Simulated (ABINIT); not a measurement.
# A GW run on ZrSe2 (P-3m1) in ABINIT, with inputs changed

What do changed inputs do to GW on ZrSe2 (P-3m1)?

Method: PBE and many-body steps on it, plane waves, in ABINIT 10.8.3.

### Step 1. The structure

It takes space group P-3m1 (No. 164, trigonal). Conventional cell: a = 3.766 Å, b = 3.766 Å, c = 6.150 Å, α = 90.00°, β = 90.00°, γ = 120.00°. Nearest to Zr lie 6 Se at 2.69 Å. Nearest to Se lie 3 Zr at 2.69 Å. Farther neighbours and most contacts between anions are not listed.

As a file:

```cif
data_structure
_symmetry_space_group_name_H-M 'P-3m1'
_symmetry_Int_Tables_number 164
_cell_length_a 3.7660
_cell_length_b 3.7660
_cell_length_c 6.1500
_cell_angle_alpha 90.000
_cell_angle_beta 90.000
_cell_angle_gamma 120.000
_cell_volume 75.54
loop_
_atom_site_label
_atom_site_type_symbol
_atom_site_symmetry_multiplicity
_atom_site_Wyckoff_symbol
_atom_site_fract_x
_atom_site_fract_y
_atom_site_fract_z
_atom_site_occupancy
Zr1 Zr 1 a 0.00000 0.00000 0.00000 1
Se1 Se 2 d 0.66667 0.33333 0.74195 1
```

 The runs that relaxed it are not among those shown.

### Step 2. Screening, 3×3×2 mesh, 122 bands, screening to 136.1 eV

This step: ABINIT 10.8.3; RPA screening on PBE, plane waves, norm-conserving pseudopotentials.

The RPA dielectric matrix is built and inverted for each q.

Input file run.abi:

```
acell 3*1.0 Angstrom
rprim 
  3.765999999623 0.000000000087 0.000000000000
  -1.882999999887 3.261451670282 0.000000000000
  0.000000000000 0.000000000000 6.150000000000
ntypat 2
znucl 40 34
natom 3
typat 1 2 2
xred 
  -0.000000000000 -0.000000000000 0.000000000000
  0.666666666667 0.333333333333 0.741954167904
  0.333333333333 0.666666666667 0.258045832096
pp_dirpath "pseudos"
pseudos "Zr.upf, Se.upf"
ecut 39
ngkpt 3 3 2
nshiftk 1
shiftk 0 0 0
kptopt 1
chksymbreak 0
istwfk *1
occopt 1
irdwfk 1
optdriver 3
nband 122
ecuteps 5
inclvkb 2
awtr 1
symchi 1
indata_prefix "in"
outdata_prefix "out"
tmpdata_prefix "tmp"
```

Command:

```console
$ OMP_NUM_THREADS=1 mpirun -n 8 abinit run.abi > log
```

Log:

```text
.Version 10.8.3 of ABINIT. v10.8.2 released Aug 2026.

 Symmetries : space group P-3 m 1 (#164); Bravais hP (primitive hexag.)
[... echo of the input left out ...]
== DATASET  1 ==================================================================
-   mpi_nproc: 8, omp_nthreads: 1 (-1 if OMP is not activated)

--- !DatasetInfo
iteration_state: {dtset: 1, }
dimensions: {natom: 3, nkpt: 6, mband: 122, nsppol: 1, nspinor: 1, nspden: 1, mpw: 5958, }
cutoff_energies: {ecut:  39.0, pawecutdg:  -1.0, }
electrons: {nelect:   4.40000000E+01, charge:   0.00000000E+00, occopt:   1.00000000E+00, tsmear:   1.00000000E-02, }

 SCREENING: Calculation of the susceptibility and dielectric matrices

 Based on a program developped by R.W. Godby, V. Olevano, G. Onida, and L. Reining.
 Incorporated in ABINIT by V. Olevano, G.-M. Rignanese, and M. Torrent.
.Using double precision arithmetic ; gwpc =  8

[... cell and pseudopotentials left out ...]
--------------------------------------------------------------------------------

 ==== K-mesh for the wavefunctions ====
 Number of points in the irreducible wedge :     6
[... list of points left out ...]
 Together with 12 symmetry operations and time-reversal symmetry
 yields    18 points in the full Brillouin Zone.

 ==== Q-mesh for the screening function ====
 Number of points in the irreducible wedge :     6
[... list of points left out ...]
 Together with 12 symmetry operations and time-reversal symmetry
 yields    18 points in the full Brillouin Zone.

 setmesh: FFT mesh size selected  =    24x   24x   45
          total number of points  =        25920

 vcoul_init : cutoff-mode = AUXILIARY_FUNCTION
 q-points for optical limit:   1
     1)      0.000010    0.000020    0.000030

- screening: taking advantage of time-reversal symmetry
- Maximum band index for partially occupied states nbvw = 22
- Remaining bands to be divided among processors   nbcw = 100
- Number of bands treated by each node ~12

 Number of electrons calculated from density =   44.0000; Expected =   44.0000
 average of density, n =  0.086316
 r_s =    1.4037
 omega_plasma =   28.3400 [eV]

 calculating chi0 at frequencies [eV] :
  1    0.000000E+00    0.000000E+00
  2    0.000000E+00    2.834004E+01

--------------------------------------------------------------------------------
  q-point number  1        q = ( 0.000000, 0.000000, 0.000000) [r.l.u.]
--------------------------------------------------------------------------------
[... chi0 elements left out ...]
 For q-point:  0.000010 0.000020 0.000030
  dielectric constant =  33.1629
  dielectric constant without local fields =  38.2624

  Average fulfillment of the sum rule on Im[epsilon] for q-point    1 :     57.37  [%]
[... wings left out ...]
  q-point number  2        q = ( 0.333333, 0.000000, 0.000000) [r.l.u.]
--------------------------------------------------------------------------------
[... chi0 elements left out ...]
  Average fulfillment of the sum rule on Im[epsilon] for q-point    2 :     61.15  [%]

 [... 4 further q-points ...]
```

Wall time 17 s (8 MPI ranks of Arm Neoverse V2, shared host); peak memory 1.4 GiB.

This step gave:

- ε∞ with local fields, on this mesh, along the program's q direction: 33.16
- the same without local fields: 38.26
- plasma frequency: 28.34 eV
- plane waves in the screening matrix: 287

Local fields lower ε∞ by 13 %. On a Γ-centred mesh this coarse the value itself is usually too large, while a short band sum pulls it down.

### Step 3. Base

The self-energy is evaluated for the states that the input lists, and the levels follow from it, in one-shot runs by the linearised quasiparticle equation.

This step: G0W0 on PBE, plane waves, norm-conserving pseudopotentials.

run.abi: that of step 2 with these lines changed.

```diff
@@ -24,8 +24,17 @@
 irdwfk 1
-optdriver 3
+optdriver 4
 nband 122
+gwcalctyp 0
+ecutsigx 39
+symsigma 1
+nkptgw 2
+kptgw 
+  0.0000000000 0.0000000000 0.0000000000
+  0.3333333333 0.0000000000 0.5000000000
+bdgw 
+  20 24
+  21 24
 ecuteps 5
-inclvkb 2
-awtr 1
-symchi 1
+irdscr 1
+ppmodel 1
 indata_prefix "in"
```

Log:

```text
.Version 10.8.3 of ABINIT. v10.8.2 released Aug 2026.

 Symmetries : space group P-3 m 1 (#164); Bravais hP (primitive hexag.)
[... echo of the input left out ...]
== DATASET  1 ==================================================================
-   mpi_nproc: 8, omp_nthreads: 1 (-1 if OMP is not activated)

--- !DatasetInfo
iteration_state: {dtset: 1, }
dimensions: {natom: 3, nkpt: 6, mband: 122, nsppol: 1, nspinor: 1, nspden: 1, mpw: 5958, }
cutoff_energies: {ecut:  39.0, pawecutdg:  -1.0, }
electrons: {nelect:   4.40000000E+01, charge:   0.00000000E+00, occopt:   1.00000000E+00, tsmear:   1.00000000E-02, }

 SIGMA: Calculation of the GW corrections

 Based on a program developped by R.W. Godby, V. Olevano, G. Onida, and L. Reining.
 Incorporated in ABINIT by V. Olevano, G.-M. Rignanese, and M. Torrent.
.Using double precision arithmetic ; gwpc =  8

[... cell and pseudopotentials left out ...]
--------------------------------------------------------------------------------

 ==== K-mesh for the wavefunctions ====
 Number of points in the irreducible wedge :     6
[... list of points left out ...]
 Together with 12 symmetry operations and time-reversal symmetry
 yields    18 points in the full Brillouin Zone.

 ==== Q-mesh for screening function ====
 Number of points in the irreducible wedge :     6
[... list of points left out ...]
 Together with 12 symmetry operations and time-reversal symmetry
 yields    18 points in the full Brillouin Zone.

 vcoul_init : cutoff-mode = AUXILIARY_FUNCTION
 q-points for optical limit:   1
     1)      0.000010    0.000020    0.000030
 setmesh: FFT mesh size selected  =    36x   36x   72
          total number of points  =        93312

 Number of electrons calculated from density =   44.0000; Expected =   44.0000
 average of density, n =  0.086316
 r_s =    1.4037
 omega_plasma =   28.3400 [eV]

 === KS Band Gaps ===
  >>>> For spin  1
   Minimum direct gap =   1.0175 [eV], located at k-point      :   0.0000  0.0000  0.0000
   Fundamental gap    =   0.4718 [eV], Top of valence bands at :   0.0000  0.0000  0.0000
                                       Bottom of conduction at :   0.3333  0.0000  0.5000
 SIGMA fundamental parameters:
 PLASMON POLE MODEL  1
 number of plane-waves for SigmaX                 5907
 number of plane-waves for SigmaC and W            287
 number of plane-waves for wavefunctions          5907
 number of bands                                   122
 number of independent spin polarizations            1
 number of spinorial components                      1
 number of k-points in IBZ                           6
 number of q-points in IBZ                           6
 number of symmetry operations                      12
 number of k-points in BZ                           18
 number of q-points in BZ                           18
 number of frequencies for dSigma/dE                 9
 frequency step for dSigma/dE [eV]                0.25
 number of omega for Sigma on real axis              0
 max omega for Sigma on real axis  [eV]           0.00
 zcut for avoiding poles [eV]                     0.10

 EPSILON^-1 parameters (SCR file):
 dimension of the eps^-1 matrix on file            287
 dimension of the eps^-1 matrix used               287
 number of plane-waves for wavefunctions          5907
 number of bands                                   122
 number of q-points in IBZ                           6
 number of frequencies                               2
 number of real frequencies                          1
 number of imag frequencies                          1

 matrix elements of self-energy operator (all in [eV])

 Perturbative Calculation

--- !SelfEnergy_ee
iteration_state: {dtset: 1, }
kpoint     : [   0.000,    0.000,    0.000, ]
spin       : 1
KS_gap     :    1.017
QP_gap     :    2.559
Delta_QP_KS:    1.541
data: !SigmaeeData |
     Band     E0 <VxcDFT>   SigX SigC(E0)      Z dSigC/dE  Sig(E)    E-E0       E
       20   5.323 -14.283 -17.553   2.149   0.789  -0.268 -15.168  -0.885   4.438
       21   5.323 -14.283 -17.553   2.149   0.789  -0.268 -15.168  -0.885   4.438
       22   5.361 -14.154 -17.165   1.962   0.789  -0.267 -14.982  -0.827   4.534
       23   6.379 -13.953  -8.204  -4.835   0.782  -0.280 -13.239   0.714   7.093
       24   6.379 -13.953  -8.204  -4.835   0.782  -0.280 -13.239   0.714   7.093

--- !SelfEnergy_ee
iteration_state: {dtset: 1, }
kpoint     : [   0.333,    0.000,    0.500, ]
spin       : 1
KS_gap     :    1.575
QP_gap     :    2.773
Delta_QP_KS:    1.198
data: !SigmaeeData |
     Band     E0 <VxcDFT>   SigX SigC(E0)      Z dSigC/dE  Sig(E)    E-E0       E
       21   4.146 -13.339 -16.552   2.206   0.785  -0.274 -14.129  -0.790   3.355
       22   4.258 -13.675 -16.777   2.133   0.785  -0.273 -14.436  -0.761   3.496
       23   5.833 -13.008  -8.243  -4.211   0.788  -0.269 -12.572   0.436   6.269
       24   7.752 -14.875  -8.837  -5.151   0.771  -0.296 -14.191   0.684   8.436

== END DATASET(S) ==============================================================
================================================================================

 -outvars: echo values of variables after computation  --------
           etotal      0.0000000000E+00
            nband         122
             nkpt           6
          spgroup         164
 [... the other variables as echoed above ...]

 Calculation completed.
```

Elapsed: 7.1 s, on 8 MPI ranks; peak memory 1.3 GiB.

Numbers from this step:

```
G0W0 gap on the points computed              : 1.735 eV
starting gap on the mesh                     : 0.4716 eV
k of the valence top                         : 0, 0, 0
k of the conduction bottom                   : 0.3333, 0, 0.5
Z at the valence top                         : 0.789
Z at the conduction bottom                   : 0.788
least direct G0W0 gap on the computed points : 2.559 eV
```

The gap on the mesh goes from 0.47 eV to 1.74 eV, a correction of +1.26 eV.

### Step 4. Scissors in G

run.abi: that of step 3 with these lines changed.

```diff
@@ -39,2 +39,3 @@
 ppmodel 1
+mbpt_sciss 1.0 eV
 indata_prefix "in"
```

Log:

```text
.Version 10.8.3 of ABINIT. v10.8.2 released Aug 2026.

 Symmetries : space group P-3 m 1 (#164); Bravais hP (primitive hexag.)
[... echo of the input left out ...]
== DATASET  1 ==================================================================
-   mpi_nproc: 8, omp_nthreads: 1 (-1 if OMP is not activated)

--- !DatasetInfo
iteration_state: {dtset: 1, }
dimensions: {natom: 3, nkpt: 6, mband: 122, nsppol: 1, nspinor: 1, nspden: 1, mpw: 5958, }
cutoff_energies: {ecut:  39.0, pawecutdg:  -1.0, }
electrons: {nelect:   4.40000000E+01, charge:   0.00000000E+00, occopt:   1.00000000E+00, tsmear:   1.00000000E-02, }

 SIGMA: Calculation of the GW corrections

 Based on a program developped by R.W. Godby, V. Olevano, G. Onida, and L. Reining.
 Incorporated in ABINIT by V. Olevano, G.-M. Rignanese, and M. Torrent.
.Using double precision arithmetic ; gwpc =  8

[... cell and pseudopotentials left out ...]
--------------------------------------------------------------------------------

 ==== K-mesh for the wavefunctions ====
 Number of points in the irreducible wedge :     6
[... list of points left out ...]
 Together with 12 symmetry operations and time-reversal symmetry
 yields    18 points in the full Brillouin Zone.

 ==== Q-mesh for screening function ====
 Number of points in the irreducible wedge :     6
[... list of points left out ...]
 Together with 12 symmetry operations and time-reversal symmetry
 yields    18 points in the full Brillouin Zone.

 vcoul_init : cutoff-mode = AUXILIARY_FUNCTION
 q-points for optical limit:   1
     1)      0.000010    0.000020    0.000030
 setmesh: FFT mesh size selected  =    36x   36x   72
          total number of points  =        93312

 Number of electrons calculated from density =   44.0000; Expected =   44.0000
[...]
max omega for Sigma on real axis  [eV]           0.00
 zcut for avoiding poles [eV]                     0.10
 scissor energy [eV]                              1.00

 EPSILON^-1 parameters (SCR file):
 dimension of the eps^-1 matrix on file            287
 dimension of the eps^-1 matrix used               287
 number of plane-waves for wavefunctions          5907
 number of bands                                   122
 number of q-points in IBZ                           6
 number of frequencies                               2
 number of real frequencies                          1
 number of imag frequencies                          1

 matrix elements of self-energy operator (all in [eV])

 Perturbative Calculation

--- !SelfEnergy_ee
iteration_state: {dtset: 1, }
kpoint     : [   0.000,    0.000,    0.000, ]
spin       : 1
KS_gap     :    1.017
QP_gap     :    2.698
Delta_QP_KS:    1.680
data: !SigmaeeData |
     Band     E0 <VxcDFT>   SigX SigC(E0)      Z dSigC/dE  Sig(E)    E-E0       E
       20   5.323 -14.283 -17.553   2.214   0.791  -0.264 -15.119  -0.836   4.486
       21   5.323 -14.283 -17.553   2.214   0.791  -0.264 -15.119  -0.836   4.486
       22   5.361 -14.154 -17.165   2.032   0.792  -0.263 -14.930  -0.775   4.586
[...]
--- !SelfEnergy_ee
iteration_state: {dtset: 1, }
kpoint     : [   0.333,    0.000,    0.500, ]
spin       : 1
KS_gap     :    1.575
QP_gap     :    2.900
Delta_QP_KS:    1.325
data: !SigmaeeData |
     Band     E0 <VxcDFT>   SigX SigC(E0)      Z dSigC/dE  Sig(E)    E-E0       E
[...]
23   5.833 -13.008  -8.243  -4.255   0.790  -0.265 -12.396   0.612   6.445
       24   7.752 -14.875  -8.837  -5.182   0.773  -0.294 -13.987   0.888   8.640

== END DATASET(S) ==============================================================
================================================================================

 -outvars: echo values of variables after computation  --------
           etotal      0.0000000000E+00
            nband         122
             nkpt           6
          spgroup         164
 [... the other variables as echoed above ...]

 Calculation completed.
```

It took 7.1 s on 8 MPI ranks; peak memory 1.3 GiB.

This step gave:

```yaml
g0w0_gap_on_the_points_computed: 1.859 eV
starting_gap_on_the_mesh: 0.4716 eV
k_of_the_valence_top: 0, 0, 0
k_of_the_conduction_bottom: 0.3333, 0, 0.5
z_at_the_valence_top: 0.792
z_at_the_conduction_bottom: 0.79
least_direct_g0w0_gap_on_the_computed_points: 2.698 eV
```

### Step 5. Fewer bands in the self-energy

run.abi: that of step 4 with these lines changed.

```diff
@@ -25,3 +25,3 @@
 optdriver 4
-nband 122
+nband 42
 gwcalctyp 0
@@ -39,3 +39,2 @@
 ppmodel 1
-mbpt_sciss 1.0 eV
 indata_prefix "in"
```

Log:

```text
.Version 10.8.3 of ABINIT. v10.8.2 released Aug 2026.

 Symmetries : space group P-3 m 1 (#164); Bravais hP (primitive hexag.)
[... echo of the input left out ...]
== DATASET  1 ==================================================================
-   mpi_nproc: 8, omp_nthreads: 1 (-1 if OMP is not activated)

--- !DatasetInfo
iteration_state: {dtset: 1, }
dimensions: {natom: 3, nkpt: 6, mband: 42, nsppol: 1, nspinor: 1, nspden: 1, mpw: 5958, }
cutoff_energies: {ecut:  39.0, pawecutdg:  -1.0, }
electrons: {nelect:   4.40000000E+01, charge:   0.00000000E+00, occopt:   1.00000000E+00, tsmear:   1.00000000E-02, }

 SIGMA: Calculation of the GW corrections

 Based on a program developped by R.W. Godby, V. Olevano, G. Onida, and L. Reining.
 Incorporated in ABINIT by V. Olevano, G.-M. Rignanese, and M. Torrent.
.Using double precision arithmetic ; gwpc =  8

[... cell and pseudopotentials left out ...]
--------------------------------------------------------------------------------

 ==== K-mesh for the wavefunctions ====
 Number of points in the irreducible wedge :     6
[... list of points left out ...]
 Together with 12 symmetry operations and time-reversal symmetry
 yields    18 points in the full Brillouin Zone.

 ==== Q-mesh for screening function ====
 Number of points in the irreducible wedge :     6
[... list of points left out ...]
 Together with 12 symmetry operations and time-reversal symmetry
 yields    18 points in the full Brillouin Zone.

 vcoul_init : cutoff-mode = AUXILIARY_FUNCTION
 q-points for optical limit:   1
     1)      0.000010    0.000020    0.000030
 setmesh: FFT mesh size selected  =    36x   36x   72
          total number of points  =        93312

 Number of electrons calculated from density =   44.0000; Expected =   44.0000
[...]
number of omega for Sigma on real axis              0
 max omega for Sigma on real axis  [eV]           0.00
 zcut for avoiding poles [eV]                     0.10

 EPSILON^-1 parameters (SCR file):
 dimension of the eps^-1 matrix on file            287
 dimension of the eps^-1 matrix used               287
 number of plane-waves for wavefunctions          5907
 number of bands                                   122
 number of q-points in IBZ                           6
 number of frequencies                               2
 number of real frequencies                          1
 number of imag frequencies                          1

 matrix elements of self-energy operator (all in [eV])

 Perturbative Calculation

--- !SelfEnergy_ee
iteration_state: {dtset: 1, }
kpoint     : [   0.000,    0.000,    0.000, ]
spin       : 1
KS_gap     :    1.017
QP_gap     :    2.576
Delta_QP_KS:    1.558
data: !SigmaeeData |
     Band     E0 <VxcDFT>   SigX SigC(E0)      Z dSigC/dE  Sig(E)    E-E0       E
       20   5.323 -14.283 -17.553   3.154   0.800  -0.250 -14.376  -0.093   5.229
       21   5.323 -14.283 -17.553   3.154   0.800  -0.250 -14.376  -0.093   5.229
       22   5.361 -14.154 -17.165   2.953   0.800  -0.251 -14.201  -0.047   5.315
[...]
--- !SelfEnergy_ee
iteration_state: {dtset: 1, }
kpoint     : [   0.333,    0.000,    0.500, ]
spin       : 1
KS_gap     :    1.575
QP_gap     :    2.793
Delta_QP_KS:    1.218
data: !SigmaeeData |
     Band     E0 <VxcDFT>   SigX SigC(E0)      Z dSigC/dE  Sig(E)    E-E0       E
[...]
23   5.833 -13.008  -8.243  -3.295   0.798  -0.253 -11.835   1.173   7.006
       24   7.752 -14.875  -8.837  -4.062   0.783  -0.278 -13.329   1.546   9.298

== END DATASET(S) ==============================================================
================================================================================

 -outvars: echo values of variables after computation  --------
           etotal      0.0000000000E+00
            nband          42
             nkpt           6
          spgroup         164
 [... the other variables as echoed above ...]

 Calculation completed.
```

It took 4.5 s on 8 MPI ranks; peak memory 1.1 GiB.

This step gave:

```
G0W0 gap on the points computed              : 1.691 eV
starting gap on the mesh                     : 0.4716 eV
k of the valence top                         : 0, 0, 0
k of the conduction bottom                   : 0.3333, 0, 0.5
Z at the valence top                         : 0.8
Z at the conduction bottom                   : 0.798
least direct G0W0 gap on the computed points : 2.575 eV
```

(Part 1 of 2 ends here.)

[Paths, hosts, dates, memory and timing lines, banners, echoed tables and standing remarks are left out of the program output.]

[Logs are printed without paths, hosts, clocks, repeated set-up lines and the standing remarks that a program may print on its own settings, such as how far it seeks lower states.]

[Runs of the session that timed out or met a known fault of the program may be left out.]

[Hosts, paths, dates, database ids (printed as entryN), source tags and the programs' standing remarks are cut or masked in the printed files.]

[G0W0 gaps are taken among the corrected bands and points alone; a level outside them can change the order at an edge.]

[Where the unnamed code stands beside ABINIT at settings called matched, ABINIT's density can come from a denser mesh and the files from another edition; pairs whose starting gaps differed by over 0.03 eV were left out, so agreement reads better than it is.]
